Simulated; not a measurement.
# ZrO2 (P2_1/c): Na_i (void), q = 0

Aim: the structure, spin and electronic states of Na_i (void) in ZrO2 (P2_1/c) with charge 0. The model is a cell of 96 host atoms with 1 Na put in.

Method: plane-wave PAW DFT, r2SCAN; relaxation and single points of a defect supercell.

### 1. The starting structure

The cell holds 97 atoms: 32 Zr, 64 O and 1 Na. Its edges and angles: a = 10.304 Å, b = 10.454 Å, c = 10.658 Å, α = 90.0°, β = 99.4°, γ = 90.0°. It derives from ZrO2 (space group P2_1/c). Nearest the centre at fractional (0.042, 0.491, 0.255): Na97 at 0.00 Å, Zr28 at 2.04 Å, O59 at 2.04 Å, O30 at 2.04 Å, O29 at 2.04 Å, O60 at 2.07 Å, O8 at 2.25 Å, Zr49 at 2.57 Å.

Known beforehand: the electronic dielectric constant, principal values (4.99, 5.46, 5.48), and the static one, principal values (17.55, 22.75, 24.92), computed on the host (DFPT, PBEsol, on the r2SCAN cell), and a cell off the functional's own equilibrium shifts the ionic part.

The cell's shortest repeat is 10.3 Å.

The run is spin-polarised, with the moment locked to 1 μB.

### 2. Relaxing the atoms, r2SCAN

Each atom starts 0.05 Å or so off its site in a random direction. Forces are taken at one point at (¼, ¼, ¼). The electron count is odd, so at least one spin is unpaired; this run locks the moment at 1 μB.

Contents of q0_M1.relax/input.yaml:

```yaml
crystal:
  lattice:
    - [5.15224356, 0.0, 0.00176417]
    - [0.0, 5.22701853, 0.0]
    - [-0.87177064, 0.0, 5.25741753]
  atoms:
    - { symbol: Zr, position: [0.7238563, 0.95788826, 0.79024022] }
    - { symbol: Zr, position: [0.7238563, 0.54211174, 0.29024022] }
    - { symbol: Zr, position: [0.2761437, 0.45788826, 0.70975978] }
    - { symbol: Zr, position: [0.2761437, 0.04211174, 0.20975978] }
    - { symbol: O, position: [0.06920479, 0.16631108, 0.84402479] }
    - { symbol: O, position: [0.06920479, 0.33368892, 0.34402479] }
    - { symbol: O, position: [0.55039684, 0.25737204, 0.0220931] }
    - { symbol: O, position: [0.44960316, 0.75737204, 0.4779069] }
    - { symbol: O, position: [0.55039684, 0.24262796, 0.5220931] }
    - { symbol: O, position: [0.44960316, 0.74262796, 0.9779069] }
    - { symbol: O, position: [0.93079521, 0.66631108, 0.65597521] }
    - { symbol: O, position: [0.93079521, 0.83368892, 0.15597521] }
  supercell: [2, 2, 2]
  defects:
    - { interstitial: { symbol: Na, position: [0.042245, 0.490765, 0.254874] } }
basis:
  ecutwfc: 500
  xc_grid: 2
hamiltonian:
  xc: r2scan
  pseudopotentials: { kind: paw, paw: { folder: soft_1 } }
kpoints:
  mp_grid: { grid: [1, 1, 1], shift: [0.25, 0.25, 0.25] }
magnetization:
  spin_polarized: true
  initial_magnetization: 1
  spin_locking: { lock_magnetization: hard }
scf:
  occupations: { method: fixed }
  max_iter: 100
output:
  forces: true
  charged_corrections:
    epsilon: [[5.41, 0.0, 0.17], [0.0, 5.46, 0.0], [0.17, 0.0, 5.06]]
    static_epsilon: [[24.57, 0.0, 1.56], [0.0, 22.75, 0.0], [1.56, 0.0, 17.9]]
relax:
  f_tol: 0.02
  max_steps: 80
  random_displacement: { amplitude: 0.05, seed: 2704 }
checkpoint:
  write: "../q0_M1.relax.run"
  compress: false
  write_wavefunctions: true
  write_every: 100000
```

Started as:

```bash
dft run input.yaml --threads 4 --pin off --max-ram 15073MiB --backend cpu --events-out ev --progress --plain --runs-dir out
```

Numbers of over 12 decimals in the logs are rounded to 6 here.

The program printed:

```text
[... repeated set-up lines and file paths are left out, and long positions are rounded to six places ...]
Warning: This run holds its total moment fixed (magnetization.spin_locking.lock_magnetization: hard) and mixes its density by anderson or broyden (scf.mixing.algorithm, typed or taken by auto). [...]
Engine: dft, aarch64-unknown-linux-gnu
Pseudopotentials: kind: paw
Pseudopotential: Zr, paw, valence charge 12, recommended cutoff 500 eV (meta_gga), soft_1/Zr.paw
Pseudopotential: O, paw, valence charge 6, recommended cutoff 500 eV (meta_gga), soft_1/O.paw
Pseudopotential: Na, paw, valence charge 9, recommended cutoff 500 eV (meta_gga), soft_1/Na.paw
Functional definition: r2SCAN
  parameter k0 = 0.174
  parameter k1 = 0.065
  parameter a1 = 4.9479
  exchange = r2scan_x(k0 = k0, k1 = k1, a1 = a1)
  correlation = r2scan_c
Crystal: 97 atoms, lattice volume = 1132.759 Å³
Basis set: ecut = 500 eV, 28759 PW (Γ), exchange–correlation on 160×160×160 points (8 copies of the dense FFT grid, shifted against one another)
Bands: 486, of which v1, the nominal top of the filled ones, is band 389 counted from 1 (388 counted from 0)
Symmetry: 1 space group operations
k-points: 1
Non-local potential: Zr, projectors of the file, l = 0: 3, l = 1: 2, l = 2: 2, l = 3: 1
Non-local potential: O, projectors of the file, l = 0: 2, l = 1: 2, l = 2: 1
Non-local potential: Na, projectors of the file, l = 0: 3, l = 1: 2, l = 2: 1
PAW form: soft (Blöchl's): semilocal exchange-correlation on the pseudo side does not see the compensation charge
PAW frozen core: Zr, regenerated for the run's functional (the file was generated under x = pbe(κ = 0.804, μ = 0.219515), c = pbe(β = 0.066725))
PAW frozen core: O, regenerated for the run's functional (the file was generated under x = pbe(κ = 0.804, μ = 0.219515), c = pbe(β = 0.066725))
PAW frozen core: Na, regenerated for the run's functional (the file was generated under x = pbe(κ = 0.804, μ = 0.219515), c = pbe(β = 0.066725))
PAW one-centre angular grid: Zr, 590 points (default); XC on 160 Gauss nodes
PAW one-centre angular grid: O, 302 points (default); XC on 160 Gauss nodes
PAW one-centre angular grid: Na, 302 points (default); XC on 317 of its mesh's 2451 points in the sphere
Initial density: superposition of atomic densities (chi_scale 0.1, normalization cell, long waves kept (reshape's long-wave potential 0.33 eV rms))
Starting moments: Σ|m| = 1 μB on 97 of 97 sites
Initial wavefunctions: pseudopotential atomic-orbital guess
Functional: x = r2scan, c = r2scan; τ floored in thin density (d = 2e-4 eV/Å³)
SCF iter   1: F=—  HF=-172303.978951 eV  |F-HF|=—  |Δ(HF+E_count)|=         —  Δρ=3.26e-2 (↑3.26e-2 ↓3.19e-2)  dr2=5.64e1  dr2_τ=2.19e0  dr2_m=1.88e-1  M=1.000 μB ∫|m|=1.075 μB  β_m=1.20  ethr=3.10e-3  ⟨swp⟩=5.0  Hψ=2666  notcnv=0  defer=190
preconditioner: auto → Resta (q_TF=auto, 2.562 Å⁻¹)  ε∞=5.1  [insulator: Δε(μ)=0.147 eV  Ē_g=12.371 eV  n_scr=316 (ndim 8)  ℏωp=25.0 eV  f_vac=0.000  ε∞_Penn≈5.1]
spin=Collinear: Resta preconditioning applied to the charge; magnetization (m = ρ↑ − ρ↓) channel mixes plain (no charge-response kernel on spin).
SCF iter   2: F=—  HF=-172302.909565 eV  |F-HF|=—  |Δ(HF+E_count)|=    1.07e0  Δρ=2.25e-2 (↑2.23e-2 ↓2.25e-2)  dr2=2.60e1  dr2_τ=2.74e-1  dr2_m=3.65e-3  M=1.000 μB ∫|m|=1.118 μB  β_m=1.20  ethr=3.10e-3  ⟨swp⟩=2.5  Hψ=1691  notcnv=0  defer=186  κ⁻¹=1.0e0(r=1)
SCF iter   3: F=—  HF=-172305.305845 eV  |F-HF|=—  |Δ(HF+E_count)|=    2.40e0  Δρ=1.47e-2 (↑1.47e-2 ↓1.27e-2)  dr2=7.17e0  dr2_τ=1.22e-1  dr2_m=1.86e-1  M=1.000 μB ∫|m|=1.147 μB  β_m=1.20  ethr=3.10e-3  ⟨swp⟩=3.0  Hψ=2364  notcnv=0  defer=187  κ⁻¹=1.5e-1(r=2)
SCF iter   4: F=—  HF=-172305.784332 eV  |F-HF|=—  |Δ(HF+E_count)|=   4.78e-1  Δρ=9.47e-3 (↑9.26e-3 ↓9.47e-3)  dr2=3.81e0  dr2_τ=4.29e-2  dr2_m=4.64e-3  M=1.000 μB ∫|m|=1.114 μB  β_m=1.20  ethr=9.23e-4  ⟨swp⟩=3.0  Hψ=1641  notcnv=0  defer=187  κ⁻¹=3.6e-2(r=3)
SCF iter   5: F=—  HF=-172305.786085 eV  |F-HF|=—  |Δ(HF+E_count)|=   1.75e-3  Δρ=3.58e-3 (↑3.58e-3 ↓3.08e-3)  dr2=5.36e-1  dr2_τ=7.29e-3  dr2_m=1.97e-2  M=1.000 μB ∫|m|=1.146 μB  β_m=1.20  ethr=4.90e-4  ⟨swp⟩=4.0  Hψ=1705  notcnv=0  defer=190  κ⁻¹=1.2e-2(r=4)
SCF iter   6: F=—  HF=-172305.817755 eV  |F-HF|=—  |Δ(HF+E_count)|=   3.17e-2  Δρ=2.06e-3 (↑2.06e-3 ↓1.90e-3)  dr2=2.90e-1  dr2_τ=2.00e-3  dr2_m=1.03e-3  M=1.000 μB ∫|m|=1.126 μB  β_m=1.20  ethr=6.89e-5  ⟨swp⟩=3.0  Hψ=1664  notcnv=0  defer=190  κ⁻¹=1.9e-3(r=5)
SCF iter   7: F=—  HF=-172305.806151 eV  |F-HF|=—  |Δ(HF+E_count)|=   1.16e-2  Δρ=1.04e-3 (↑9.20e-4 ↓1.04e-3)  dr2=4.43e-2  dr2_τ=9.08e-4  dr2_m=1.82e-3  M=1.000 μB ∫|m|=1.124 μB  β_m=1.20  ethr=3.73e-5  ⟨swp⟩=4.5  Hψ=1544  notcnv=0  defer=191  κ⁻¹=1.1e-3(r=6)
SCF iter   8: F=—  HF=-172305.817138 eV  |F-HF|=—  |Δ(HF+E_count)|=   1.10e-2  Δρ=7.30e-4 (↑7.30e-4 ↓6.34e-4)  dr2=2.09e-2  dr2_τ=3.43e-4  dr2_m=4.58e-4  M=1.000 μB ∫|m|=1.125 μB  β_m=1.20  ethr=5.70e-6  ⟨swp⟩=3.0  Hψ=1698  notcnv=0  defer=191  κ⁻¹=1.9e-4(r=7)
SCF iter   9: F=—  HF=-172305.817907 eV  |F-HF|=—  |Δ(HF+E_count)|=   7.69e-4  Δρ=5.06e-4 (↑5.03e-4 ↓5.06e-4)  dr2=7.87e-3  dr2_τ=1.61e-4  dr2_m=2.94e-5  M=1.000 μB ∫|m|=1.124 μB  β_m=1.20  ethr=2.69e-6  ⟨swp⟩=3.0  Hψ=1535  notcnv=0  defer=191  κ⁻¹=7.7e-5(r=8)
SCF iter  10: F=—  HF=-172305.819415 eV  |F-HF|=—  |Δ(HF+E_count)|=   1.51e-3  Δρ=1.40e-4 (↑1.40e-4 ↓1.26e-4)  dr2=6.81e-4  dr2_τ=1.50e-5  dr2_m=2.26e-5  M=1.000 μB ∫|m|=1.123 μB  β_m=1.20  ethr=1.01e-6  ⟨swp⟩=2.0  Hψ=1784  notcnv=0  defer=191  κ⁻¹=1.7e-5(r=8)
SCF iter  11: F=—  HF=-172305.819552 eV  |F-HF|=—  |Δ(HF+E_count)|=   1.37e-4  Δρ=8.82e-5 (↑8.82e-5 ↓8.77e-5)  dr2=2.44e-4  dr2_τ=5.52e-6  dr2_m=6.42e-7  M=1.000 μB ∫|m|=1.123 μB  β_m=1.20  ethr=8.76e-8  ⟨swp⟩=2.0  Hψ=1484  notcnv=0  defer=191  κ⁻¹=2.0e-5(r=8)
SCF iter  12: F=—  HF=-172305.819668 eV  |F-HF|=—  |Δ(HF+E_count)|=   1.15e-4  Δρ=4.13e-5 (↑4.13e-5 ↓3.82e-5)  dr2=4.66e-5  dr2_τ=1.43e-6  dr2_m=2.02e-6  M=1.000 μB ∫|m|=1.123 μB  β_m=1.20  ethr=3.14e-8  ⟨swp⟩=2.5  Hψ=1538  notcnv=0  defer=191  κ⁻¹=9.9e-6(r=8)
SCF iter  13: F=—  HF=-172305.819691 eV  |F-HF|=—  |Δ(HF+E_count)|=   2.28e-5  Δρ=2.96e-5 (↑2.96e-5 ↓2.49e-5)  dr2=3.81e-5  dr2_τ=5.25e-7  dr2_m=4.94e-7  M=1.000 μB ∫|m|=1.123 μB  β_m=1.20  ethr=6.00e-9  ⟨swp⟩=2.5  Hψ=1375  notcnv=0  defer=191  κ⁻¹=1.7e-5(r=8)
SCF iter  14: F=—  HF=-172305.819693 eV  |F-HF|=—  |Δ(HF+E_count)|=   2.17e-6  Δρ=1.95e-5 (↑1.89e-5 ↓1.95e-5)  dr2=1.24e-5  dr2_τ=2.85e-7  dr2_m=9.73e-8  M=1.000 μB ∫|m|=1.123 μB  β_m=1.20  ethr=4.90e-9  ⟨swp⟩=2.5  Hψ=1468  notcnv=0  defer=191  κ⁻¹=1.7e-5(r=8)
[...]
SCF iter   1: F=—  HF=-172309.999579 eV  |F-HF|=—  |Δ(HF+E_count)|=         —  Δρ=1.40e-4 (↑1.40e-4 ↓1.40e-4)  dr2=5.60e-4  dr2_τ=2.93e-3  dr2_m=1.86e-6  M=1.000 μB ∫|m|=1.118 μB  β_m=1.20  ethr=6.98e-7  ⟨swp⟩=4.0  Hψ=2107  notcnv=0  defer=191
SCF iter   2: F=—  HF=-172310.001336 eV  |F-HF|=—  |Δ(HF+E_count)|=   1.76e-3  Δρ=1.02e-4 (↑1.02e-4 ↓1.02e-4)  dr2=3.02e-4  dr2_τ=6.32e-6  dr2_m=5.63e-8  M=1.000 μB ∫|m|=1.118 μB  β_m=1.20  ethr=7.20e-8  ⟨swp⟩=2.0  Hψ=1815  notcnv=0  defer=182  κ⁻¹=1.0e0(r=1)
SCF iter   3: F=—  HF=-172310.001313 eV  |F-HF|=—  |Δ(HF+E_count)|=   2.24e-5  Δρ=5.49e-5 (↑5.46e-5 ↓5.49e-5)  dr2=8.25e-5  dr2_τ=1.96e-6  dr2_m=1.54e-7  M=1.000 μB ∫|m|=1.118 μB  β_m=1.20  ethr=3.88e-8  ⟨swp⟩=2.5  Hψ=1443  notcnv=0  defer=180  κ⁻¹=2.9e-2(r=2)
SCF iter   4: F=—  HF=-172309.999504 eV  |F-HF|=—  |Δ(HF+E_count)|=   1.81e-3  Δρ=2.05e-5 (↑2.05e-5 ↓1.94e-5)  dr2=1.92e-5  dr2_τ=2.11e-7  dr2_m=5.40e-8  M=1.000 μB ∫|m|=1.118 μB  β_m=1.20  ethr=1.06e-8  ⟨swp⟩=2.0  Hψ=1569  notcnv=0  defer=180  κ⁻¹=1.0e-3(r=3)
SCF iter   5: F=—  HF=-172309.999505 eV  |F-HF|=—  |Δ(HF+E_count)|=   8.05e-7  Δρ=1.08e-5 (↑9.73e-6 ↓1.08e-5)  dr2=3.88e-6  dr2_τ=9.13e-8  dr2_m=1.04e-7  M=1.000 μB ∫|m|=1.118 μB  β_m=1.20  ethr=2.46e-9  ⟨swp⟩=2.0  Hψ=1294  notcnv=0  defer=180  κ⁻¹=7.6e-4(r=4)
SCF iter   6: F=—  HF=-172309.999507 eV  |F-HF|=—  |Δ(HF+E_count)|=   1.59e-6  Δρ=7.72e-6 (↑7.72e-6 ↓4.97e-6)  dr2=2.88e-6  dr2_τ=3.38e-8  dr2_m=8.79e-8  M=1.000 μB ∫|m|=1.118 μB  β_m=1.20  ethr=5.00e-10  ⟨swp⟩=2.0  Hψ=1569  notcnv=0  defer=180  κ⁻¹=7.8e-5(r=5)
SCF iter   7: F=—  HF=-172309.999507 eV  |F-HF|=—  |Δ(HF+E_count)|=   3.09e-8  Δρ=5.62e-6 (↑5.62e-6 ↓4.50e-6)  dr2=1.43e-6  dr2_τ=1.76e-8  dr2_m=2.38e-8  M=1.000 μB ∫|m|=1.118 μB  β_m=1.20  ethr=3.71e-10  ⟨swp⟩=1.5  Hψ=793  notcnv=0  defer=180  κ⁻¹=2.3e-5(r=6)
SCF iter   8: F=—  HF=-172309.999507 eV  |F-HF|=—  |Δ(HF+E_count)|=   1.50e-7  Δρ=2.69e-6 (↑2.69e-6 ↓1.94e-6)  dr2=2.97e-7  dr2_τ=4.85e-9  dr2_m=1.17e-8  M=1.000 μB ∫|m|=1.118 μB  β_m=1.20  ethr=1.85e-10  ⟨swp⟩=2.0  Hψ=1567  notcnv=0  defer=180  κ⁻¹=2.0e-6(r=7)
SCF iter   9: F=—  HF=-172309.999507 eV  |F-HF|=—  |Δ(HF+E_count)|=   1.45e-8  Δρ=1.28e-6 (↑1.28e-6 ↓1.13e-6)  dr2=5.89e-8  dr2_τ=1.11e-9  dr2_m=1.21e-9  M=1.000 μB ∫|m|=1.118 μB  β_m=1.20  ethr=1.29e-11  ⟨swp⟩=1.0  Hψ=2609  notcnv=0  κ⁻¹=1.4e-6(r=8)
SCF iter  10: F=-172309.999507 eV  HF=-172309.999507 eV  |F-HF|=2.59e-9  |Δ(HF+E_count)|=   1.72e-8  Δρ=5.06e-7 (↑4.98e-7 ↓5.06e-7)  dr2=7.59e-9  dr2_τ=1.66e-10  dr2_m=1.23e-10  M=1.000 μB ∫|m|=1.118 μB  ethr=7.58e-12  ⟨swp⟩=3.0  Hψ=2528  notcnv=0
SCF 6 converged in 10 iterations: F = -172309.999507 eV  dr2 = 7.59e-9
relax step   6: F+E_penalty+E_count = -172309.99950703 eV  Δ(F+E_penalty+E_count) = -5.842e-4 eV  max|allowed force component| = 1.254e-2 eV/Å  Δτ_max = 0.0055 Å  (10 SCF iters, accepted)
NSCF: frozen V_eff on 1 k-points
the band table was solved once a step of the walk had ended and its energy, with any forces and stress, was formed, with the checks that follow a solve (3873 applications of the Hamiltonian). They found nothing against the state; [...]
iter 1 solved again at ethr=1.00e-12 eV; its pass at ethr=3.10e-3 eV (dr2=7.61e-9 eV) is discarded
SCF iter   1: F=—  HF=-172309.999507 eV  |F-HF|=—  |Δ(HF+E_count)|=         —  Δρ=5.06e-7 (↑4.98e-7 ↓5.06e-7)  dr2=7.62e-9  dr2_τ=1.66e-10  dr2_m=1.23e-10  M=1.000 μB ∫|m|=1.118 μB  β_m=1.20  ethr=1.00e-12  ⟨swp⟩=2.0  Hψ=3469  notcnv=0
SCF iter   2: F=-172309.999507 eV  HF=-172309.999507 eV  |F-HF|=1.75e-9  |Δ(HF+E_count)|=   1.63e-9  Δρ=3.73e-7 (↑3.73e-7 ↓3.69e-7)  dr2=4.67e-9  dr2_τ=8.57e-11  dr2_m=6.62e-12  M=1.000 μB ∫|m|=1.118 μB  ethr=1.00e-12  ⟨swp⟩=2.0  Hψ=1757  notcnv=0
SCF 7 converged in 2 iterations: F = -172309.999507 eV  dr2 = 4.67e-9
NSCF: frozen V_eff on 1 k-points
the band table was solved once a step of the walk had ended and its energy, with any forces and stress, was formed, with the checks that follow a solve (2684 applications of the Hamiltonian). They found nothing against the state; [...]
SCF converged after 2 iterations
Stability not checked: this state was not tested for a lower state beside it, because the mixer in use, unlike msr1, does not test its closes by its own steps (another_mixer; see scf.mixing.algorithm and scf.lower_state_search)
Magnetization: 1.0000 μB (389.0000 up, 388.0000 down)
Absolute magnetization: 1.1256 μB (∫|ρ↑−ρ↓|, with the PAW one-centre terms)
Spin contamination: 0.0005 ħ² per cell (⟨S²⟩ above its minimum at these occupations)
Per-site moments (μB) at R_I (Å): [(0.014571, 0.841809), (0.010576, 0.848279), (0.021669, 0.835115), [... 94 left out ...]
Free energy (F): -172309.999507 eV
Harris-Foulkes:  -172309.999507 eV  (|F-HF|=1.75e-9)
Internal energy: -172309.999507 eV  (E = F + TS)
E sigma→0 (E₀):  -172309.999507 eV
Fermi energy:    14.338561 (↑ 14.338561, ↓ 10.027771) eV
--- Per-component energies (eV) ---
  E_band       = -3694.952614
  E_kinetic    = 21170.338422
  E_local      = -40855.697313  (includes V_loc(G=0)·N_el)
  E_nonlocal   = 5882.430747
  E_hartree    = 14249.832910
  E_xc         = -9426.536752
  E_vxc        = -13172.835284  (∫ρ·V_xc dr)
  E_paw        = -106219.580131  (= ΣΔE_a)
  E_vpaw       = -6024.136476  (= ΣTr[D̂ρ^β])
  E_aug_tail   = 0.016945  (compensation charges beyond the density's cutoff)
  E_vtau       = 805.263410  (kinetic-family band-sum trace: ∫τ·v_τ [+ j·A + Jᵃ·Aᵃ] dr)
  E_ewald      = -57103.462099
  E_core_change = -7.342238  (= ΣΔE_core)
  E_smearing   = -0.000000  (= −TS)
  E_closure    = 0.000000  (closes the sum)
  Σ components = -172309.999507   (vs F -172309.999507, Δ=0.00e0)
--- Forces (eV/Å), atoms counted from 1 ---
  atom   1  Zr    -0.00203275     0.00653577    -0.00067499
  atom   2  Zr    -0.00288463     0.00017188    -0.00202575
  [... 5 atoms left out ...]
  atom   8  O      0.00233507    -0.00307210    -0.00124833
  [... 18 atoms left out ...]
  atom  27  Zr     0.00184254     0.00364959    -0.00040429
  atom  28  Zr    -0.00452071    -0.00044622     0.00112705
  atom  29  O     -0.00007037     0.00172517     0.00071090
  atom  30  O      0.00138008    -0.00587688     0.00313770
  [... 2 atoms left out ...]
  atom  33  O      0.00102030    -0.00087334     0.00419818
  [... 15 atoms left out ...]
  atom  49  Zr     0.00319654     0.00343162    -0.00038674
  [... 9 atoms left out ...]
  atom  59  O     -0.00112915    -0.00373774    -0.00256857
  atom  60  O      0.00041733    -0.00399402    -0.00375519
  [... 36 atoms left out ...]
  atom  97  Na    -0.00368922     0.01255466    -0.00002029
  max |Σ_I F_I| component: 1.01e-3 eV/Å
--- Band table (eV) ---
  k-point 0 ↑: bands = ["-41.7177", "-38.9302", "-38.8629", "-38.8538", [... 478 left out ...] "17.6280", "17.6995", "17.7284", "17.7542"]
  k-point 0 ↓: bands = ["-41.7162", "-38.8813", "-38.8422", "-38.8343", [... 478 left out ...] "17.6459", "17.7158", "17.7446", "17.7709"]
--- Relaxed structure (6 steps of the walk, 6 accepted, 0 SCFs on fresh bases) ---
  F+E_penalty+E_count = -172309.99950703 eV   max|allowed force component| = 1.254e-2 eV/Å
  atoms:
    - { symbol: Zr, position: [0.363811, 0.478350, 0.392283] }
    - { symbol: Zr, position: [0.363549, 0.270762, 0.144032] }
    [... 5 atoms left out ...]
    - { symbol: O, position: [0.225300, 0.378632, 0.232809] }
    [... 18 atoms left out ...]
    - { symbol: Zr, position: [0.139788, 0.734829, 0.355301] }
    - { symbol: Zr, position: [0.150882, 0.525271, 0.085544] }
    - { symbol: O, position: [0.026154, 0.590744, 0.428849] }
    - { symbol: O, position: [0.037561, 0.664854, 0.171570] }
    [... 2 atoms left out ...]
    - { symbol: O, position: [0.274806, 0.619655, 0.256687] }
    [... 15 atoms left out ...]
    - { symbol: Zr, position: [0.847904, 0.477582, 0.405424] }
    [... 9 atoms left out ...]
    - { symbol: O, position: [0.957535, 0.324450, 0.336225] }
    - { symbol: O, position: [0.970096, 0.417749, 0.080632] }
    [... 36 atoms left out ...]
    - { symbol: Na, position: [0.054738, 0.479355, 0.277502] }
```

Run time: 17 min. Hardware: 4 threads of Arm Neoverse V1, shared host; peak memory 7.8 GiB.

Step by step:

| step | energy less that of the first step (eV) | largest force component (eV/Å) |
| --- | --- | --- |
| 1 | 0.0000 | 7.6196 |
| 2 | -3.2664 | 1.9973 |
| 3 | -4.0975 | 0.9557 |
| 4 | -4.1734 | 0.1578 |
| 5 | -4.1792 | 0.0322 |
| 6 | -4.1798 | 0.0125 |

The atoms that moved most (Å, from the sites as typed, ahead of the random displacement, the mean shift of all atoms taken out):

| atom | dx | dy | dz | length |
| --- | --- | --- | --- | --- |
| Na97 | 0.087 | -0.116 | 0.235 | 0.275 |
| Zr28 | 0.163 | 0.048 | -0.207 | 0.268 |
| Zr49 | -0.165 | -0.010 | 0.105 | 0.196 |
| O59 | -0.098 | -0.087 | 0.083 | 0.155 |
| O31 | 0.104 | 0.045 | -0.098 | 0.150 |
| O29 | -0.102 | 0.083 | 0.068 | 0.148 |
| O58 | -0.095 | -0.019 | 0.063 | 0.115 |
| O10 | -0.058 | 0.030 | -0.080 | 0.104 |

The largest force component ends at 0.0125 eV/Å, within the tolerance of 0.02 eV/Å. The energy fell by 4.18 eV, counted from the randomly displaced start.

Neighbours of Na97 at the end:

| atom | distance (Å) |
| --- | --- |
| O29 | 2.049 |
| O59 | 2.055 |
| O8 | 2.167 |
| O60 | 2.232 |
| O30 | 2.236 |
| Zr28 | 2.462 |
| Zr49 | 2.711 |
| O33 | 2.740 |
| O10 | 2.755 |

(Part 1 of 2 ends here.)

[Logs are printed without paths, hosts, clocks, repeated set-up lines and the standing remarks that a program may print on its own settings, such as how far it seeks lower states.]

[Hosts, paths, dates, database ids (printed as entryN), source tags and the programs' standing remarks are cut or masked in the printed files.]

[A defect's name tells the site on which it was built; relaxed atoms can leave that site.]

[For some hosts the program warned that the k-mesh of the response run may be too coarse for force constants and the static dielectric constant; such warnings are not shown here.]
